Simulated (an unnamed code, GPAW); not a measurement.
# Optical response of Ni2TeSe (model structure), part 3 of 3

Aim: the dielectric function of Ni2TeSe (model structure), and the optical constants that follow from it. The structure is a model built here, which may or may not match a known phase. It was built so: 1 of the 2 Te atoms of the cell replaced by Se in the P6_3/mmc structure of NiTe. The cell is first relaxed with the unnamed code.

GPAW 26.7.0; DFT, revPBE, plane-wave PAW (GPAW data sets), scalar-relativistic, RPA, optical limit.

So far. Step 3 (Ground state): There are states at the Fermi level within the smearing, so the occupations stay smeared and the carriers get a Drude term.

## 5. Dielectric function, RPA

Local fields let the induced charge screen the field inside the cell, which as a rule lowers ε, most along directions where the density is uneven.

This step: DFT, revPBE, plane-wave PAW (GPAW data sets), scalar-relativistic, RPA, optical limit (GPAW 26.7.0).

Contents of df.py:

```python
from gpaw.response.df import DielectricFunction

df = DielectricFunction('full.gpw', frequencies={'type': 'nonlinear', 'domega0': 0.03, 'omega2': 8},
                        ecut=50,
                        eta=0.05,
                        nbands=56,
                        rate=0.1,
                        txt='df.txt')
for direction in ['x', 'z']:
    df.get_dielectric_function(xc='RPA', direction=direction, filename=f'df_{direction}.csv')
```

The run is started by

```
$ OMP_NUM_THREADS=1 python df.py
```

Numbers of over 12 decimals in the logs are rounded to 6 here.

Output:

```text
Using integrator: PointIntegrator
NonLinearFrequencyDescriptor(from 0.000 to 94.979 eV, 536 points)
Nonperiodic BCs:  [False False False]
Using integrator: PointIntegrator
NonLinearFrequencyDescriptor(from 0.000 to 94.979 eV, 536 points)
Nonperiodic BCs:  [False False False]
Using integrator: PointIntegrator

Calculating chi0 body with:
    Ground state adapter containing:
    Number of spins: 2
    Number of kpoints: 864
    Number of irreducible kpoints: 242
    Number of completely occupied states: 18
    Number of partially occupied states: 24

    Linear response parametrization:
    q_c: [0.0, 0.0, 0.0]
    Number of frequency points: 536
    Planewave cutoff: 50.0
    Number of bands: 56
    Number of planewaves: 55
    Broadening (eta): 0.05

Integrating chi0 body.

Symmetries of q_c:
    Direct symmetries (Uq -> q): 2
    Indirect symmetries (TUq -> q): 2
In total 4 allowed symmetries.

242 groups of equivalent kpoints. 71.990741% reduction.

Integral kind: spectral function

Calculating chi0 optical extensions with:
    Ground state adapter containing:
    Number of spins: 2
    Number of kpoints: 864
    Number of irreducible kpoints: 242
    Number of completely occupied states: 18
    Number of partially occupied states: 24

    Linear response parametrization:
    Number of frequency points: 536
    Planewave cutoff: 50.0
    Number of bands: 56
    Number of planewaves: 55
    Broadening (eta): 0.05
Integrating chi0 head and wings.

Symmetries of q_c:
    Direct symmetries (Uq -> q): 2
    Indirect symmetries (TUq -> q): 2
In total 4 allowed symmetries.

242 groups of equivalent kpoints. 71.990741% reduction.

Integral kind: spectral function wings

Calculating drude chi0 with:
    Number of frequency points:536
    Plasma frequency decay rate: 0.1 eV

    Ground state adapter containing:
    Number of spins: 2
    Number of kpoints: 864
    Number of irreducible kpoints: 242
    Number of completely occupied states: 18
    Number of partially occupied states: 24

Symmetries of q_c:
    Direct symmetries (Uq -> q): 2
    Indirect symmetries (TUq -> q): 2
In total 4 allowed symmetries.

242 groups of equivalent kpoints. 71.990741% reduction.

Integral kind: intraband
Plasma frequency:
[[4.67+0.j   0.  -0.04j 0.  +0.02j]
 [0.  -0.04j 4.67+0.j   0.02-0.j  ]
 [0.  +0.02j 0.02-0.j   5.53+0.j  ]]
```

Some rows of df_x.csv (energy; Re and Im without local fields; Re and Im with them):

```text
0.000000, 2817.205364, 0.000000, 2816.023729, 0.000000
0.460735, -210.966695, 153.403335, -211.569354, 153.287127
0.943989, -40.084601, 50.453341, -40.339378, 49.957107
1.451455, -18.203276, 26.870425, -18.236974, 26.655366
1.984998, -9.474189, 14.611279, -9.534104, 14.600873
2.546682, -4.776548, 7.967944, -5.027513, 8.209692
3.138794, -2.967812, 7.815616, -3.693690, 7.879241
3.763875, -0.167819, 9.324487, -0.832538, 8.983081
4.424758, -1.621264, 9.536096, -1.896463, 9.041190
5.124608, -3.847378, 6.481578, -3.973285, 6.213297
5.866977, -0.777137, 3.948964, -1.081196, 3.704498
6.655862, 1.099388, 5.006336, 0.594633, 4.506595
7.495775, 0.374978, 7.660568, 0.231853, 6.332433
8.391833, -2.942552, 6.274843, -2.163935, 5.777690
9.349861, -2.176647, 3.396902, -2.046122, 2.981818
10.376517, -2.308480, 2.421232, -1.956727, 2.294238
11.479449, -1.841874, 1.834273, -1.615440, 1.816315
12.667487, -1.422125, 1.336469, -1.203314, 1.315056
13.950874, -0.945317, 1.067278, -0.715808, 1.119761
```

The Im ε has structure finer than the step of the table below, so its rows give means over 0.5 eV, whole bins alone (the curve runs from 0.305 to 15.0 eV). Peaks (eV: height): E ∥ x 0.94: 50.0; E ∥ z 3.68: 14.4.

Sum at mesh points, not converged in k. The Im ε by photon energy; means over each step:

| photon energy (eV) | E ∥ x | E ∥ z |
| --- | --- | --- |
| 1.0 | 37.6 | 37.3 |
| 1.5 | 24.2 | 17.7 |
| 2.0 | 14.3 | 8.07 |
| 2.5 | 9.69 | 6.15 |
| 3.0 | 8.51 | 7.56 |
| 3.5 | 8.37 | 12.2 |
| 4.0 | 9.04 | 9.38 |
| 4.5 | 8.46 | 6.59 |
| 5.0 | 7.01 | 4.94 |
| 5.5 | 4.72 | 3.17 |
| 6.0 | 3.73 | 4.95 |
| 6.5 | 4.22 | 5.06 |
| 7.0 | 5.40 | 6.26 |
| 7.5 | 6.22 | 4.47 |
| 8.0 | 6.44 | 3.24 |
| 8.5 | 4.57 | 2.91 |
| 9.0 | 3.18 | 3.71 |
| 9.5 | 2.93 | 2.31 |
| 10.0 | 2.82 | 3.02 |
| 10.5 | 2.15 | 2.74 |
| 11.0 | 2.17 | 2.72 |
| 11.5 | 1.74 | 1.98 |
| 12.0 | 1.47 | 1.61 |
| 12.5 | 1.40 | 1.64 |
| 13.0 | 1.15 | 1.47 |
| 13.5 | 1.07 | 1.28 |
| 14.0 | 1.10 | 1.19 |
| 14.5 | 1.06 | 1.10 |

Values under 1 per cm are given as 1; sum at mesh points, not converged in k. Table of absorption coefficient by photon energy:

| photon energy (eV) | E ∥ x (1/cm) | E ∥ z (1/cm) |
| --- | --- | --- |
| 0.492 | 7.0e5 | 8.1e5 |
| 1.010 | 7.2e5 | 8.1e5 |
| 1.486 | 7.6e5 | 9.0e5 |
| 1.985 | 7.4e5 | 7.7e5 |
| 2.508 | 7.5e5 | 6.7e5 |
| 3.018 | 7.3e5 | 6.4e5 |
| 3.510 | 7.5e5 | 8.8e5 |
| 3.980 | 8.5e5 | 1.0e6 |
| 4.516 | 1.1e6 | 1.1e6 |
| 4.981 | 1.2e6 | 9.2e5 |
| 5.515 | 1.1e6 | 6.6e5 |
| 6.021 | 9.0e5 | 1.0e6 |
| 6.494 | 8.8e5 | 1.0e6 |
| 6.985 | 1.1e6 | 1.5e6 |
| 7.496 | 1.3e6 | 1.5e6 |
| 8.026 | 2.0e6 | 1.4e6 |
| 8.516 | 1.9e6 | 1.2e6 |
| 9.023 | 1.6e6 | 1.5e6 |
| 9.483 | 1.5e6 | 1.2e6 |
| 10.026 | 1.6e6 | 1.4e6 |
| 10.519 | 1.6e6 | 1.6e6 |
| 11.029 | 1.6e6 | 1.7e6 |
| 11.479 | 1.7e6 | 1.7e6 |
| 12.023 | 1.5e6 | 1.4e6 |
| 12.504 | 1.5e6 | 1.5e6 |
| 13.000 | 1.4e6 | 1.5e6 |
| 13.512 | 1.4e6 | 1.5e6 |
| 14.040 | 1.4e6 | 1.4e6 |
| 14.493 | 1.5e6 | 1.5e6 |

The Im ε, E ∥ x has structure finer than the step of the table below, so its rows give means over 0.5 eV, whole bins alone (the curve runs from 0.305 to 15.0 eV). Peaks (eV: height): without local fields 0.94: 50.5; with local fields 0.94: 50.0.

Sum at mesh points, not converged in k. Table of Im ε, E ∥ x by photon energy; means over each step:

| photon energy (eV) | without local fields | with local fields |
| --- | --- | --- |
| 1.0 | 37.9 | 37.6 |
| 1.5 | 24.4 | 24.2 |
| 2.0 | 14.3 | 14.3 |
| 2.5 | 9.43 | 9.69 |
| 3.0 | 8.31 | 8.51 |
| 3.5 | 8.56 | 8.37 |
| 4.0 | 9.45 | 9.04 |
| 4.5 | 8.85 | 8.46 |
| 5.0 | 7.34 | 7.01 |
| 5.5 | 4.98 | 4.72 |
| 6.0 | 3.93 | 3.73 |
| 6.5 | 4.59 | 4.22 |
| 7.0 | 6.17 | 5.40 |
| 7.5 | 7.38 | 6.22 |
| 8.0 | 7.13 | 6.44 |
| 8.5 | 4.81 | 4.57 |
| 9.0 | 3.52 | 3.18 |
| 9.5 | 3.44 | 2.93 |
| 10.0 | 3.17 | 2.82 |
| 10.5 | 2.30 | 2.15 |
| 11.0 | 2.30 | 2.17 |
| 11.5 | 1.75 | 1.74 |
| 12.0 | 1.59 | 1.47 |
| 12.5 | 1.46 | 1.40 |
| 13.0 | 1.26 | 1.15 |
| 13.5 | 1.12 | 1.07 |
| 14.0 | 1.08 | 1.10 |
| 14.5 | 0.975 | 1.06 |

The reflectivity at normal incidence has structure finer than the step of the table below, so its rows give means over 0.5 eV, whole bins alone (the curve runs from 0.305 to 15.0 eV). Peaks (eV: height): E ∥ x 0.46: 92.7, 5.12: 52.5, 8.09: 51.9, 8.64: 56.3, 10.31: 48.0, 11.63: 48.9; E ∥ z 3.72: 61.1, 4.47: 61.2, 5.22: 56.7, 7.21: 48.4, 7.61: 49.6, 9.22: 48.2, 11.56: 46.6.

Sum at mesh points, not converged in k. The reflectivity at normal incidence by photon energy; means over each step:

| photon energy (eV) | E ∥ x (%) | E ∥ z (%) |
| --- | --- | --- |
| 1.0 | 80.9 | 87.8 |
| 1.5 | 73.4 | 85.3 |
| 2.0 | 68.2 | 78.8 |
| 2.5 | 58.0 | 58.9 |
| 3.0 | 49.8 | 40.5 |
| 3.5 | 40.3 | 47.1 |
| 4.0 | 42.0 | 50.3 |
| 4.5 | 45.9 | 55.7 |
| 5.0 | 48.9 | 48.0 |
| 5.5 | 44.4 | 36.0 |
| 6.0 | 32.2 | 30.1 |
| 6.5 | 26.2 | 30.7 |
| 7.0 | 28.8 | 41.7 |
| 7.5 | 34.7 | 43.9 |
| 8.0 | 45.0 | 40.6 |
| 8.5 | 49.5 | 33.7 |
| 9.0 | 45.7 | 36.3 |
| 9.5 | 42.1 | 35.8 |
| 10.0 | 43.2 | 30.0 |
| 10.5 | 45.8 | 34.2 |
| 11.0 | 40.6 | 36.7 |
| 11.5 | 46.7 | 44.1 |
| 12.0 | 41.7 | 37.5 |
| 12.5 | 42.4 | 35.8 |
| 13.0 | 41.3 | 36.7 |
| 13.5 | 37.1 | 35.5 |
| 14.0 | 34.4 | 33.7 |
| 14.5 | 35.7 | 34.7 |

The loss function −Im 1/ε at q → 0 has structure finer than the step of the table below, so its rows give means over 0.5 eV, whole bins alone (the curve runs from 0.305 to 15.0 eV). Peaks (eV: height): E ∥ x 6.23: 0.274; E ∥ z 5.51: 0.406, 8.52: 0.340, 9.55: 0.400.

Sum at mesh points, not converged in k. The loss function −Im 1/ε at q → 0 by energy loss; means over each step:

| energy loss (eV) | E ∥ x | E ∥ z |
| --- | --- | --- |
| 1.0 | 0.0141 | 0.00773 |
| 1.5 | 0.0259 | 0.0134 |
| 2.0 | 0.0423 | 0.0308 |
| 2.5 | 0.0751 | 0.0928 |
| 3.0 | 0.103 | 0.129 |
| 3.5 | 0.120 | 0.0787 |
| 4.0 | 0.111 | 0.0945 |
| 4.5 | 0.111 | 0.102 |
| 5.0 | 0.118 | 0.150 |
| 5.5 | 0.171 | 0.262 |
| 6.0 | 0.254 | 0.203 |
| 6.5 | 0.234 | 0.198 |
| 7.0 | 0.181 | 0.145 |
| 7.5 | 0.161 | 0.178 |
| 8.0 | 0.135 | 0.241 |
| 8.5 | 0.151 | 0.304 |
| 9.0 | 0.211 | 0.238 |
| 9.5 | 0.247 | 0.346 |
| 10.0 | 0.246 | 0.318 |
| 10.5 | 0.275 | 0.317 |
| 11.0 | 0.320 | 0.300 |
| 11.5 | 0.309 | 0.311 |
| 12.0 | 0.415 | 0.439 |
| 12.5 | 0.421 | 0.455 |
| 13.0 | 0.512 | 0.485 |
| 13.5 | 0.630 | 0.563 |
| 14.0 | 0.671 | 0.637 |
| 14.5 | 0.666 | 0.663 |

From ε follow the optical constants at some laser and lamp lines:

| wavelength (nm) | n x | k x | R (%) x | 1/α x | n z | k z | R (%) z | 1/α z |
| --- | --- | --- | --- | --- | --- | --- | --- | --- |
| 1550 | 2.38 | 8.022 | 87.4 | 15 nm | 2.04 | 9.710 | 92.1 | 13 nm |
| 1064 | 2.90 | 5.784 | 76.1 | 15 nm | 1.96 | 7.252 | 87.2 | 12 nm |
| 633 | 1.91 | 3.701 | 65.5 | 14 nm | 1.02 | 3.904 | 78.9 | 13 nm |
| 532 | 1.45 | 3.255 | 65.0 | 13 nm | 0.93 | 2.989 | 70.6 | 14 nm |
| 450 | 1.78 | 2.776 | 53.9 | 13 nm | 1.59 | 2.234 | 45.7 | 16 nm |
| 405 | 1.86 | 2.515 | 48.7 | 13 nm | 1.94 | 2.119 | 40.9 | 15 nm |
| 193 | 1.46 | 1.382 | 26.6 | 11 nm | 1.52 | 1.647 | 32.9 | 9.3 nm |

A polished face would reflect 68 % of daylight and look yellow (CIE x = 0.342, y = 0.365 under D65).

## 6. Outcome

At this level (revPBE, RPA) Ni2TeSe is a metal. The mesh is too coarse to trust the carriers' weight, the reflectivity or the colour to better than tens of per cent. The cell grew by 5.6 % in volume. A polished face would reflect 68 % of daylight and look yellow (CIE x = 0.342, y = 0.365 under D65). The carriers' damping of 0.1 eV is typed, not computed; it shapes the response at the lowest energies. Spin-orbit coupling is left out although heavy atoms are present. The magnetic state comes from one start and need not be the lowest. In this version of GPAW the matrix elements of the optical limit are incomplete, which can lower ε − 1 by up to a tenth where first-row anions or d states rule, and shift it by more in d metals. GPAW's carrier term has the form −ωp²/(ω + i·rate)², which damps like twice the rate and fails at low energy, so the curves leave the lowest energies out. The sum runs over mesh points 0.20 Å⁻¹ apart with no interpolation, so peaks are partly noise of the mesh, and the Drude plasma energy, a sum over the Fermi surface, isn't converged.

[Machine, clock and banner lines and Python warnings are left out of the logs.]

[Logs are printed without paths, hosts, clocks, repeated set-up lines and the standing remarks that a program may print on its own settings, such as how far it seeks lower states.]

[Hosts, paths, dates, database ids (printed as entryN), source tags and the programs' standing remarks are cut or masked in the printed files.]
